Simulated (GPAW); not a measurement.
# Energy-loss spectra of CaO (Lime) at finite momentum

What would EELS show for CaO (Lime) at finite q?

Main program and level: GPAW 26.7.0; DFT, PBE, plane-wave PAW (GPAW data sets), scalar-relativistic, RPA, finite momentum transfer.

### Step 1. The structure

The structure is cubic, space group Fm-3m (No. 225). The conventional cell has a = 4.813 Å, b = 4.813 Å, c = 4.813 Å, α = 90.00°, β = 90.00°, γ = 90.00°. Nearest to Ca lie 6 O at 2.41 Å. Nearest to O lie 6 Ca at 2.41 Å. Farther neighbours and most contacts between anions are not listed.

### Step 2. Ground state

The self-consistent density comes first; it also tells whether there is a gap, which decides the occupations and the need for a Drude term.

This step: DFT, PBE, plane-wave PAW (GPAW data sets), scalar-relativistic, ground state (GPAW 26.7.0).

gs.py reads:

```python
from ase import Atoms
from ase.dft.bandgap import bandgap
from gpaw import GPAW, PW, FermiDirac

atoms = Atoms(['Ca', 'O'],
              cell=[[0.000000000000, 2.406500000000, 2.406500000000],
                    [2.406500000000, 0.000000000000, 2.406500000000],
                    [2.406500000000, 2.406500000000, 0.000000000000]],
              scaled_positions=[[0.000000000000, 0.000000000000, 0.000000000000],
                                [0.500000000000, 0.500000000000, 0.500000000000]],
              pbc=[True, True, True])
atoms.calc = GPAW(mode=PW(500), xc='PBE', kpts={'size': (8, 8, 8), 'gamma': True},
                  occupations=FermiDirac(0.05), maxiter=150, txt='gs.txt')
print('energy (eV)', atoms.get_potential_energy())
print('Fermi level (eV)', atoms.calc.get_fermi_level())
print('valence electrons', atoms.calc.get_number_of_electrons())
print('gap (eV)', bandgap(atoms.calc, output=None)[0])
print('direct gap (eV)', bandgap(atoms.calc, direct=True, output=None)[0])
atoms.calc.write('gs.gpw')
```

The run is started by

```sh
$ OMP_NUM_THREADS=1 python gs.py
```

Numbers of over 12 decimals in the logs are rounded to 6 here.

Log:

```text
__  _  _
 | _ |_)|_||  |
 |__||  | ||/\| - 26.7.0

Versions:
  Python: 3.12.14
  ASE:    3.29.0
  Numpy:  2.5.5
  Scipy:  1.18.1
  Libxc:  7.0.0

Input parameters:
  mode=PW(ecut=500.0),
  kpts=MonkhorstPack(size=(8, 8, 8), gamma=True),
  maxiter=150,
  occupations=Occupations(name='fermi-dirac', width=0.05, fixmagmom=False),
  xc=XC(name='PBE')

Diagonalizing LCAO Hamiltonian
Converting LCAO to pw mode

[...]
|          7 |         4.745 |     2.000 |
|          8 |         9.434 |     0.000 |

Gap: 3.694 eV
Transition (v -> c):
  (s=0, k=0, n=7, [0.00, 0.00, 0.00]) -> (s=0, k=24, n=8, [0.50, 0.50, 0.00])
Direct/indirect transitions are different
Direct gap: 4.069 eV
Transition at: (s=0, k=24, n=7, [0.50, 0.50, 0.00])

--- standard output ---
energy (eV) -12.683253
Fermi level (eV) 5.871160
valence electrons 16.0
gap (eV) 3.693973
direct gap (eV) 4.069350
[key lines of the parts left out:]
Converged in 10 steps
Free energy:     -12.683253
dipole moment: (-15.858393, -15.858393, -15.858393)  # |e|*Ang
```

Wall time 4.9 s (1 thread of Arm Neoverse V2, shared host); peak memory 0.12 GiB.

Numbers from this step:

```
energy                 : -12.68 eV
Fermi energy           : 5.871 eV
gap on the k-mesh      : 3.694 eV
direct gap on the mesh : 4.069 eV
electrons              : 16
```

There is a gap, 3.69 eV on this mesh (points off the mesh can give less).

### Step 3. Bands for the response

At the fixed density, many empty bands are solved on the mesh of the response, since the spectrum sums over them.

This step: DFT, PBE, plane-wave PAW (GPAW data sets), scalar-relativistic, bands at fixed density (GPAW 26.7.0).

nscf.py reads:

```python
from ase.dft.bandgap import bandgap
from gpaw import GPAW, FermiDirac

calc = GPAW('gs.gpw').fixed_density(kpts={'size': (12, 12, 12), 'gamma': True}, nbands=30, convergence={'bands': 24},
                                    occupations=FermiDirac(0.001), txt='nscf.txt')
print('gap (eV)', bandgap(calc, output=None)[0])
print('direct gap (eV)', bandgap(calc, direct=True, output=None)[0])
print('top band over the Fermi level (eV)', min(calc.get_eigenvalues(kpt=k)[23] for k in range(len(calc.get_ibz_k_points()))) - calc.get_fermi_level())
calc.write('full.gpw', mode='all')
```

The run is started by

```sh
$ OMP_NUM_THREADS=1 python nscf.py
```

Log:

```text
Diagonalizing LCAO Hamiltonian
Converting LCAO to pw mode
convergence criteria:
- Maximum integral of absolute [eigenst]ate change: 4e-08 eV^2 / valence electron
maximum number of iterations: 150

SCF iterations
|iter     |      energy | eigst |  dens |
|iter:   1||             | +3.34 |       |
|iter:   2||             | +1.33 |       |
|iter:   3||             | -1.29 |       |
|iter:   4||             | -2.99 |       |
|iter:   5||             | -5.07 |       |
|iter:   6||             | -6.56 |       |
|iter:   7||             | -7.71c|       |
SCF steps: 7
  __  _  _
 | _ |_)|_||  |
 |__||  | ||/\| - 26.7.0

Versions:
  Python: 3.12.14
  ASE:    3.29.0
  Numpy:  2.5.5
  Scipy:  1.18.1
  Libxc:  7.0.0

Input parameters:
  mode=PW(ecut=500.0),
  convergence={'bands': 24},
  gpts=array([18, 18, 18]),
  kpts=MonkhorstPack(size=(12, 12, 12), gamma=True),
  maxiter=150,
  nbands=30,
  occupations=Occupations(name='fermi-dirac', width=0.001, fixmagmom=False),
  parallel={},
  xc=XC(name='PBE')

--- standard output ---
gap (eV) 3.693897
direct gap (eV) 4.069274
top band over the Fermi level (eV) 26.859134
```

Run time: 20 s. Hardware: 1 thread; peak memory 0.16 GiB.

### Step 4. Loss at finite momentum

At finite momentum transfer the loss function −Im 1/ε shows plasmons and single-particle transitions.

This step: DFT, PBE, plane-wave PAW (GPAW data sets), scalar-relativistic, RPA, finite momentum transfer (GPAW 26.7.0).

eels.py reads:

```python
import numpy as np
from gpaw.response.df import DielectricFunction

df = DielectricFunction('full.gpw', frequencies={'type': 'nonlinear', 'domega0': 0.03, 'omega2': 8},
                        ecut=60,
                        eta=0.15,
                        nbands=24,
                        txt='df.txt')
for i, q_c in enumerate([[0.0833333333, 0.0000000000, 0.0000000000], [0.2500000000, 0.0000000000, 0.0000000000], [0.5000000000, 0.0000000000, 0.0000000000]]):
    df.get_eels_spectrum(xc='RPA', q_c=np.array(q_c), filename=f'eels_{i}.csv')
```

The run is started by

```sh
$ OMP_NUM_THREADS=1 python eels.py
```

Log:

```text
Using integrator: PointIntegrator
NonLinearFrequencyDescriptor(from 0.000 to 71.584 eV, 508 points)
Nonperiodic BCs:  [False False False]
Using integrator: PointIntegrator
NonLinearFrequencyDescriptor(from 0.000 to 71.584 eV, 508 points)
Nonperiodic BCs:  [False False False]

Calculating chi0 body with:
    Ground state adapter containing:
    Number of spins: 1
    Number of kpoints: 1728
    Number of irreducible kpoints: 72
    Number of completely occupied states: 8
    Number of partially occupied states: 8

    Linear response parametrization:
    q_c: [0.0833333333, 0.0, 0.0]
    Number of frequency points: 508
    Planewave cutoff: 60.0
    Number of bands: 24
    Number of planewaves: 27
    Broadening (eta): 0.15

Integrating chi0 body.

Symmetries of q_c:
    Direct symmetries (Uq -> q): 6
    Indirect symmetries (TUq -> q): 0
In total 6 allowed symmetries.

364 groups of equivalent kpoints. 78.935185% reduction.

Integral kind: spectral function
```

The job ended after 17 s (1 thread; peak memory 0.22 GiB).

Read-outs, printed or worked out from the files:

* centre of weight of the strongest loss peak in the window: 12.24 eV

The loss function −Im 1/ε(q,E) has structure finer than the step of the table below, so its rows give means over 1 eV, whole bins alone (the curve runs from 0 to 26.8 eV). Peaks (eV: height): q = 0.19 Å⁻¹ 12.3: 2.18, 17.0: 0.703, 19.9: 0.820; q = 0.57 Å⁻¹ 12.2: 1.79, 17.0: 0.644, 19.8: 0.749; q = 1.13 Å⁻¹ 12.3: 1.31, 19.2: 0.603, 24.5: 0.492.

The momentum lies along (-0.58, 0.58, 0.58); shown as far as the bands summed reach, 27 eV. The loss function −Im 1/ε(q,E) by energy loss; means over each step:

| energy loss (eV) | q = 0.19 Å⁻¹ | q = 0.57 Å⁻¹ | q = 1.13 Å⁻¹ |
| --- | --- | --- | --- |
| 1 | 9.9e-4 | 8.4e-4 | 5.9e-4 |
| 2 | 0.00218 | 0.00181 | 0.00125 |
| 3 | 0.00411 | 0.00317 | 0.00208 |
| 4 | 0.0165 | 0.00643 | 0.00342 |
| 5 | 0.0607 | 0.0360 | 0.00948 |
| 6 | 0.0962 | 0.0744 | 0.0277 |
| 7 | 0.122 | 0.111 | 0.0794 |
| 8 | 0.132 | 0.135 | 0.125 |
| 9 | 0.172 | 0.160 | 0.155 |
| 10 | 0.215 | 0.214 | 0.194 |
| 11 | 0.397 | 0.437 | 0.363 |
| 12 | 1.56 | 1.35 | 0.860 |
| 13 | 0.940 | 0.800 | 0.558 |
| 14 | 0.300 | 0.272 | 0.230 |
| 15 | 0.371 | 0.302 | 0.208 |
| 16 | 0.600 | 0.537 | 0.316 |
| 17 | 0.660 | 0.601 | 0.400 |
| 18 | 0.528 | 0.470 | 0.341 |
| 19 | 0.662 | 0.610 | 0.472 |
| 20 | 0.725 | 0.680 | 0.508 |
| 21 | 0.506 | 0.443 | 0.280 |
| 22 | 0.322 | 0.325 | 0.218 |
| 23 | 0.306 | 0.310 | 0.330 |
| 24 | 0.322 | 0.362 | 0.419 |
| 25 | 0.384 | 0.423 | 0.457 |
| 26 | 0.337 | 0.352 | 0.390 |

### Step 5. Summary of results

```yaml
centre_of_weight_of_the_strongest_loss_peak_in_the_window: 12.2 eV
```

What this shows: At q = 0.19 Å⁻¹ the loss function has distinct maxima near 12.3 eV, 17.0 eV, 20.0 eV and 24.9 eV. Loss at finite momentum: the centre of weight of the main loss peak, taken over the points above half height, moves from 12.2 eV at q = 0.19 Å⁻¹ to 12.3 eV at 1.13 Å⁻¹. Heights and fine structure depend on the k-mesh and the broadening typed. The window ends at 27 eV, and stronger loss can lie above it. Excitons are missing, and the PBE gap sets the onset of loss too low as a rule.

[Machine, clock and banner lines and Python warnings are left out of the logs.]

[Logs are printed without paths, hosts, clocks, repeated set-up lines and the standing remarks that a program may print on its own settings, such as how far it seeks lower states.]

[Hosts, paths, dates, database ids (printed as entryN), source tags and the programs' standing remarks are cut or masked in the printed files.]
